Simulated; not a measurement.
# Optical spectrum of PbI2, level by level

Settings are changed, step by step, from a base run on PbI2.

Calculated with an electronic-structure code; DFT, PBE, plane-wave PAW, default files, scalar-relativistic, independent-particle optical response without local fields.

### Step 1. Set-up

Symmetry: P-3m1, No. 164, trigonal system. The conventional cell has a = 4.555 Å, b = 4.555 Å, c = 6.977 Å, α = 90.00°, β = 90.00°, γ = 120.00°. Nearest to Pb lie 6 I at 3.21 Å. I has 3 Pb at 3.21 Å nearest. Farther neighbours and most contacts between anions are not listed.

### Step 2. Spectrum

With the density converged, the vertical transitions are summed over the zone.

input.yaml reads:

```yaml
crystal:
  lattice:
    - [4.555, 0.0, 0.0]
    - [-2.2775, 3.9447457142, 0.0]
    - [0.0, 0.0, 6.977]
  atoms:
    - { symbol: Pb, position: [0.0, 0.0, 0.0] }
    - { symbol: I, position: [0.6666666667, 0.3333333333, 0.735] }
    - { symbol: I, position: [0.3333333333, 0.6666666667, 0.265] }
kpoints:
  mp_grid: { grid: [6, 6, 4] }
scf:
  occupations: { method: fixed }
hamiltonian:
  xc: pbe
  pseudopotentials: { kind: paw }
output:
  optics:
    e_range: [0, 22]
    de: 0.05
    sigma: 0.2
    nscf_kmesh: { grid: [9, 9, 5] }
    bands: { spectra_wanted_up_to: 22 }
```

On the command line:

```
> dft run input.yaml --threads 4 --pin off --max-ram 8192MiB --backend cpu --events-out ev --progress --plain --runs-dir out
```

Numbers of over 12 decimals in the logs are rounded to 6 here.

The log of the run:

```text
[...]
Crystal: 3 atoms, lattice volume = 125.365 Å³
Basis set: ecut = 420 eV, 2453 PW (Γ)
Bands: 29, of which v1, the nominal top of the filled ones, is band 24 counted from 1 (23 counted from 0)
[...]
Space group: P-3m1 (ITA 164), of the structure as read, at distance tolerance 5.0e-5 Å
k-points: 24 of 144
[...]
preconditioner: auto → Resta (q_TF=auto, 2.325 Å⁻¹)  ε∞=2.7  [insulator: Δε(μ)=2.218 eV  Ē_g=13.445 eV  n_scr=22 (ndim 8)  ℏωp=17.5 eV  f_vac=0.121  ε∞_Penn≈2.7]
[...]
SCF 1 converged in 10 iterations: F = -26934.181350 eV  dr2 = 7.12e-13
[...]
SCF converged after 10 iterations
Free energy (F): -26934.181350 eV
[...]
Fermi energy:    5.162561 eV
[...]
(head of the table of spectra)
# eps_inf(xx yy zz) = 7.329847 7.329847 6.945933
# eps_inf_bands = all
# eps_inf_summed_bands(xx yy zz) = 7.292344 7.292344 6.908512
# eps_inf_completed(xx yy zz) = 7.329847 7.329847 6.945933
# k_sum = mesh_cells
# eps2_relative_error = 0.0011
# eps_inf_relative_error = 0.0037
# f_sum_n_eff(xx yy zz) = 41.406961 41.406961 41.470136 of n_electrons = 48.000000
# f_sum_n_eff_momentum_only(xx yy zz) = 20.505830 20.505830 20.523843
# n_bands = 89
# n_bands_set_by = photon_energy
# valid_up_to_ev = 31.142454
# evaluated_top_ev = 77.700000
# all_electron_strengths = true
# band_completion = completed
# lanczos_steps = 6
# wanted_up_to_ev = 22.000000
# change_inside_cells = 0.0003 (estimated)
```

Wall time 64 s (4 threads of Intel Xeon Platinum 8488C (Sapphire Rapids), shared host); peak memory 1.7 GiB; 4.1 min of CPU time.

This step gave:

```
electronic dielectric constant ε∞, mean over x, y and z (by symmetry where fewer were run)                                                          : 7.202
absorption onset, first axis (α over 10⁴ cm⁻¹, or the direct gap if that lies higher)                                                               : 2.569 eV
main peak of Im epsilon, first axis                                                                                                                 : 4.137 eV
photocurrent from vertical transitions in a film 500 nm thick on a perfect mirror (two passes), AM1.5G, no front reflection, all carriers collected : 6.117 mA/cm²
least direct gap on the mesh                                                                                                                        : 2.286 eV
bands summed                                                                                                                                        : 89
spectra valid up to                                                                                                                                 : 31.14 eV
program's estimate of the k-sum error in Im epsilon                                                                                                 : 0.11 %
electrons in the f-sum                                                                                                                              : 41.41
```

The Im ε has structure finer than the step of the table below, so its rows give means over 1 eV, whole bins alone (the curve runs from 0 to 22 eV). Peaks (eV: height): E ∥ x or y 4.2: 18.5, 7.7: 5.81; E ∥ z 4.3: 20.9, 7.8: 4.87.

Table of Im ε by photon energy; means over each step:

```
photon energy (eV)  E ∥ x or y   E ∥ z
                 1           0       0
                 2      0.0165  0.0958
                 3        5.05    2.93
                 4        17.6    15.8
                 5        6.71    9.79
                 6        2.09    1.73
                 7        2.56    1.19
                 8        4.17    4.51
                 9        2.72    3.50
                10        2.35    2.89
                11        2.21    2.01
                12        1.23    1.15
                13       0.660   0.631
                14       0.541   0.502
                15       0.613   0.558
                16       0.538   0.446
                17       0.340   0.307
                18       0.264   0.265
                19       0.411   0.464
                20       0.658   0.627
                21       0.192   0.201
```

### Step 3. Sum at the mesh points, 8×8×5

How good is the plain sum over mesh points?

Edit input.yaml of step 2 so:

```diff
@@ -21,3 +21,4 @@
     sigma: 0.2
-    nscf_kmesh: { grid: [9, 9, 5] }
+    nscf_kmesh: { grid: [8, 8, 5] }
+    kdotp_interpolation: "off"
     bands: { spectra_wanted_up_to: 22 }
```

The log of the run:

```text
[...]
Crystal: 3 atoms, lattice volume = 125.365 Å³
Basis set: ecut = 420 eV, 2453 PW (Γ)
Bands: 29, of which v1, the nominal top of the filled ones, is band 24 counted from 1 (23 counted from 0)
[...]
k-points: 24 of 144
[...]
SCF 1 converged in 10 iterations: F = -26934.181350 eV  dr2 = 7.12e-13
[...]
SCF converged after 10 iterations
Free energy (F): -26934.181350 eV
[...]
Fermi energy:    5.162561 eV
[...]
(head of the table of spectra)
# eps_inf(xx yy zz) = 7.336601 7.336601 6.947241
# eps_inf_bands = all
# eps_inf_summed_bands(xx yy zz) = 7.299090 7.299090 6.909811
# eps_inf_completed(xx yy zz) = 7.336601 7.336601 6.947241
# k_sum = mesh_points (output.optics.kdotp_interpolation: off)
# eps_inf_relative_error = 0.0023
# f_sum_n_eff(xx yy zz) = 41.401978 41.401978 41.463651 of n_electrons = 48.000000
# f_sum_n_eff_momentum_only(xx yy zz) = 20.507887 20.507887 20.523291
# n_bands = 89
# n_bands_set_by = photon_energy
# valid_up_to_ev = 31.239348
# evaluated_top_ev = 77.650000
# all_electron_strengths = true
# band_completion = completed
# lanczos_steps = 6
# wanted_up_to_ev = 22.000000
```

The job ended after 13 s (4 threads; peak memory 0.77 GiB; 47 s of CPU time).

This step gave:

* electronic dielectric constant ε∞, mean over x, y and z (by symmetry where fewer were run): 7.207
* centre of weight of the strongest loss peak in the window: 15.38 eV
* spectra valid up to: 31.24 eV
* electrons in the f-sum: 41.40

The sum runs over mesh points 0.20 Å⁻¹ apart with no interpolation, so peaks are partly noise of the mesh and static values carry its error.

The runs together, line E ∥ x or y. Im ε, E ∥ x or y against photon energy; read off at these points:

| photon energy (eV) | base run | sum at the mesh points, 8×8×5 |
| --- | --- | --- |
| 2.00 | 3.1e-4 | 0 |
| 2.50 | 0.151 | 0.143 |
| 3.00 | 2.94 | 2.41 |
| 3.50 | 16.5 | 17.3 |
| 4.00 | 18.2 | 18.1 |
| 4.10 | 18.5 | 19.0 |
| 4.15 | 18.5 | 19.0 |
| 4.50 | 13.2 | 14.5 |
| 5.00 | 6.24 | 5.78 |
| 5.50 | 3.04 | 2.80 |
| 6.00 | 1.96 | 2.32 |
| 6.50 | 1.87 | 1.67 |
| 7.00 | 1.74 | 1.98 |
| 7.50 | 5.35 | 5.38 |
| 7.60 | 5.77 | 5.89 |
| 7.65 | 5.81 | 5.86 |
| 8.00 | 3.81 | 3.80 |
| 8.50 | 2.96 | 2.67 |
| 9.00 | 2.74 | 2.94 |
| 9.50 | 2.31 | 2.27 |
| 10.00 | 2.37 | 2.45 |
| 10.50 | 2.35 | 2.20 |
| 11.00 | 2.30 | 2.45 |
| 11.50 | 1.78 | 1.71 |
| 12.00 | 1.21 | 1.23 |
| 12.50 | 0.804 | 0.784 |
| 13.00 | 0.644 | 0.648 |
| 13.50 | 0.578 | 0.570 |
| 14.00 | 0.541 | 0.549 |
| 14.50 | 0.528 | 0.505 |
| 15.00 | 0.596 | 0.595 |
| 15.50 | 0.755 | 0.78 |
| 16.00 | 0.486 | 0.508 |
| 16.50 | 0.409 | 0.392 |
| 17.00 | 0.330 | 0.298 |
| 17.50 | 0.298 | 0.328 |
| 18.00 | 0.258 | 0.262 |
| 18.50 | 0.257 | 0.255 |
| 19.00 | 0.366 | 0.332 |
| 19.50 | 0.667 | 0.653 |
| 20.00 | 0.803 | 0.806 |
| 20.50 | 0.355 | 0.339 |
| 21.00 | 0.156 | 0.181 |
| 21.50 | 0.128 | 0.139 |
| 22.00 | 0.118 | 0.105 |

ε∞ hardly moves (7.202 to 7.207) and the least direct gap stays at 2.29 eV, in 21 % of the base run's time.

### Step 4. Norm-conserving files

Against step 2, at the same geometry, the potentials and the cutoff change.

Another family of potentials for the same physics.

This step: DFT, PBE, plane waves, norm-conserving files, scalar-relativistic, independent-particle optical response without local fields.

input.yaml, the sections that differ from step 3:

```yaml
hamiltonian:
  xc: pbe
  pseudopotentials: { kind: nc }
output:
  optics:
    e_range: [0, 22]
    de: 0.05
    sigma: 0.2
    nscf_kmesh: { grid: [9, 9, 5] }
    bands: { spectra_wanted_up_to: 22 }
# crystal, kpoints, scf: as in step 3
```

The cutoff isn't typed and follows the default for these files.

The log of the run:

```text
[...]
Crystal: 3 atoms, lattice volume = 125.365 Å³
Basis set: ecut = 952.398519 eV, 8339 PW (Γ)
Bands: 18, of which v1, the nominal top of the filled ones, is band 14 counted from 1 (13 counted from 0)
[...]
k-points: 24 of 144
[...]
SCF 1 converged in 8 iterations: F = -2960.475301 eV  dr2 = 4.87e-9
[...]
SCF converged after 8 iterations
Free energy (F): -2960.475301 eV
[...]
Fermi energy:    3.973621 eV
[...]
(head of the table of spectra)
# eps_inf(xx yy zz) = 7.327068 7.327068 6.938580
# eps_inf_bands = all
# eps_inf_summed_bands(xx yy zz) = 7.294537 7.294537 6.905565
# eps_inf_completed(xx yy zz) = 7.327068 7.327068 6.938580
# k_sum = mesh_cells
# eps2_relative_error = 0.0015
# eps_inf_relative_error = 0.0037
# f_sum_n_eff(xx yy zz) = 27.599457 27.599457 27.548906 of n_electrons = 28.000000
# f_sum_n_eff_momentum_only(xx yy zz) = 23.482092 23.482092 23.457584
# n_bands = 71
# n_bands_set_by = photon_energy
# valid_up_to_ev = 28.148572
# evaluated_top_ev = 47.550000
# band_completion = completed
# lanczos_steps = 13
# wanted_up_to_ev = 22.000000
# change_inside_cells = 0.0003 (estimated)
```

Elapsed: 85 s, on 4 threads; peak memory 1.8 GiB; 5.1 min of CPU time.

Numbers from this step:

| Quantity | Value |
| --- | --- |
| electronic dielectric constant ε∞, mean over x, y and z (by symmetry where fewer were run) | 7.198 |
| absorption onset, first axis (α over 10⁴ cm⁻¹, or the direct gap if that lies higher) | 2.572 eV |
| main peak of Im epsilon, first axis | 4.145 eV |
| photocurrent from vertical transitions in a film 500 nm thick on a perfect mirror (two passes), AM1.5G, no front reflection, all carriers collected | 6.087 mA/cm² |
| least direct gap on the mesh | 2.288 eV |
| bands summed | 71 |
| spectra valid up to | 28.15 eV |
| program's estimate of the k-sum error in Im epsilon | 0.15 % |
| electrons in the f-sum | 27.60 |

The Im ε, E ∥ x or y has structure finer than the step of the table below, so its rows give means over 1 eV, whole bins alone (the curve runs from 0 to 22 eV). Peaks (eV: height): base run 4.2: 18.5, 7.7: 5.81; norm-conserving files 4.2: 18.6, 7.7: 5.89.

The runs together, line E ∥ x or y. The Im ε, E ∥ x or y by photon energy; means over each step:

```csv
photon energy (eV),base run,norm-conserving files
1,0,0
2,0.0165,0.0161
3,5.05,5.00
4,17.6,17.7
5,6.71,6.79
6,2.09,2.12
7,2.56,2.59
8,4.17,4.23
9,2.72,2.77
10,2.35,2.40
11,2.21,2.27
12,1.23,1.28
13,0.660,0.687
14,0.541,0.568
15,0.613,0.641
16,0.538,0.568
17,0.340,0.358
18,0.264,0.279
19,0.411,0.427
20,0.658,0.684
21,0.192,0.203
```

ε∞ stays at 7.20, the least direct gap stays at 2.29 eV, the onset stays at 2.57 eV and the main peak goes from 4.14 to 4.15 eV, at 1.3 times the base run's time.

### Step 5. All-electron LAPW

The same functional with all electrons and no frozen core.

This step: DFT, PBE, all-electron LAPW, scalar-relativistic, independent-particle optical response without local fields.

Edit input.yaml of step 4 so:

```diff
@@ -15,3 +15,3 @@
   xc: pbe
-  pseudopotentials: { kind: nc }
+  pseudopotentials: { kind: all_electron, lapw: {} }
 output:
```

The log of the run:

```text
[...]
Crystal: 3 atoms, lattice volume = 125.365 Å³
Basis set: ecut = 208.723065 eV, 881 PW (Γ), exchange–correlation at level 2
Bands: 52, of which v1, the nominal top of the filled ones, is band 43 counted from 1 (42 counted from 0)
[...]
k-points: 24 of 144
[...]
SCF 1 converged in 13 iterations: F = -955352.318352 eV  dr2 = 4.29e-12
[...]
SCF converged after 13 iterations
Free energy (F): -955352.318352 eV
[...]
Fermi energy:    7.328374 eV
[...]
(head of the table of spectra)
# eps_inf(xx yy zz) = 7.307401 7.307401 6.920605
# eps_inf_bands = summed_not_served
# eps_inf_summed_bands(xx yy zz) = 7.307401 7.307401 6.920605
# eps_inf_relative_error = 0.0015
# f_sum_n_eff(xx yy zz) = 45.473686 45.473686 45.475862 of n_electrons = 86.000000
# n_bands = 117
# n_bands_set_by = photon_energy
# valid_up_to_ev = 34.270906
# evaluated_top_ev = 211.100000
```

It took 50 s on 4 threads; peak memory 0.91 GiB; 3.2 min of CPU time.

Read-outs, printed or worked out from the files:

- electronic dielectric constant ε∞, mean over x, y and z (by symmetry where fewer were run): 7.178
- least direct gap on the mesh: 2.285 eV
- bands summed: 117
- spectra valid up to: 34.27 eV
- electrons in the f-sum: 45.47

The sum runs over mesh points 0.18 Å⁻¹ apart with no interpolation, so peaks are partly noise of the mesh and static values carry its error.

The runs together, line E ∥ x or y. The Im ε, E ∥ x or y by photon energy; read off at these points:

| photon energy (eV) | base run | all-electron LAPW |
| --- | --- | --- |
| 2.00 | 3.1e-4 | 0 |
| 2.50 | 0.151 | 0.181 |
| 3.00 | 2.94 | 2.92 |
| 3.50 | 16.5 | 16.3 |
| 4.00 | 18.2 | 18.9 |
| 4.15 | 18.5 | 19.6 |
| 4.50 | 13.2 | 13.0 |
| 5.00 | 6.24 | 5.40 |
| 5.50 | 3.04 | 2.91 |
| 6.00 | 1.96 | 1.89 |
| 6.50 | 1.87 | 2.25 |
| 7.00 | 1.74 | 1.65 |
| 7.50 | 5.35 | 5.53 |
| 7.60 | 5.77 | 5.92 |
| 7.65 | 5.81 | 5.88 |
| 8.00 | 3.81 | 3.99 |
| 8.50 | 2.96 | 3.00 |
| 9.00 | 2.74 | 2.62 |
| 9.50 | 2.31 | 2.30 |
| 10.00 | 2.37 | 2.50 |
| 10.50 | 2.35 | 2.38 |
| 11.00 | 2.30 | 2.33 |
| 11.50 | 1.78 | 1.75 |
| 12.00 | 1.21 | 1.18 |
| 12.50 | 0.804 | 0.837 |
| 13.00 | 0.644 | 0.638 |
| 13.50 | 0.578 | 0.586 |
| 14.00 | 0.541 | 0.530 |
| 14.50 | 0.528 | 0.542 |
| 15.00 | 0.596 | 0.582 |
| 15.50 | 0.755 | 0.752 |
| 16.00 | 0.486 | 0.463 |
| 16.50 | 0.409 | 0.425 |
| 17.00 | 0.330 | 0.331 |
| 17.50 | 0.298 | 0.273 |
| 18.00 | 0.258 | 0.252 |
| 18.50 | 0.257 | 0.251 |
| 19.00 | 0.366 | 0.365 |
| 19.50 | 0.667 | 0.642 |
| 20.00 | 0.803 | 0.797 |
| 20.50 | 0.355 | 0.348 |
| 21.00 | 0.156 | 0.150 |
| 21.50 | 0.128 | 0.150 |
| 22.00 | 0.118 | 0.110 |

ε∞ goes from 7.20 to 7.18 and the least direct gap stays at 2.29 eV, in 78 % of the base run's time. This run lacks the estimate for the higher bands; the summed bands alone gave 7.16 in the other. Part of this change is the error of a sum at mesh points without interpolation, not the method.

### Step 6. Cost and result

Times are for 4 threads of Intel Xeon Platinum 8488C (Sapphire Rapids), shared host. The runs compared:

```csv
no.,run,"electronic dielectric constant ε∞, mean over x, y and z (by symmetry where fewer were run)",least direct gap on the mesh (eV),time,memory (GiB)
1,spectrum,7.202,2.286,64 s,1.7
2,"sum at the mesh points, 8×8×5 (k not converged)",7.207,2.286,13 s,0.77
3,norm-conserving files,7.198,2.288,85 s,1.8
4,all-electron LAPW (k not converged),7.178,2.285,50 s,0.91
```

### Step 7. What came out

```json
{
  "electronic dielectric constant ε∞, mean over x, y and z (by symmetry where fewer were run) (independent particles)": "7.20",
  "absorption onset, first axis (α over 10⁴ cm⁻¹, or the direct gap if that lies higher)": "2.57 eV",
  "main peak of Im epsilon, first axis": "4.14 eV",
  "photocurrent from vertical transitions in a film 500 nm thick on a perfect mirror (two passes), AM1.5G, no front reflection, all carriers collected": "6.12 mA/cm²"
}
```

ε∞ changes by under 1 % in “all-electron LAPW, against the summed bands alone”, “sum at the mesh points, 8×8×5” and “norm-conserving files”. The absorption coefficient passes 10⁴ cm⁻¹ at 2.57 eV, inside the visible range. Excitons and phonon-assisted transitions are missing, and so are local fields; PBE gaps are as a rule too small, which pulls the onset down and ε∞ up, while the missing spin-orbit coupling works the other way with such heavy atoms. In the base run ε includes the program's bounded estimate of what the bands above those summed add. Spin-orbit coupling is left out although heavy atoms are present.

[Logs are printed without paths, hosts, clocks, repeated set-up lines and the standing remarks that a program may print on its own settings, such as how far it seeks lower states.]

[Hosts, paths, dates, database ids (printed as entryN), source tags and the programs' standing remarks are cut or masked in the printed files.]
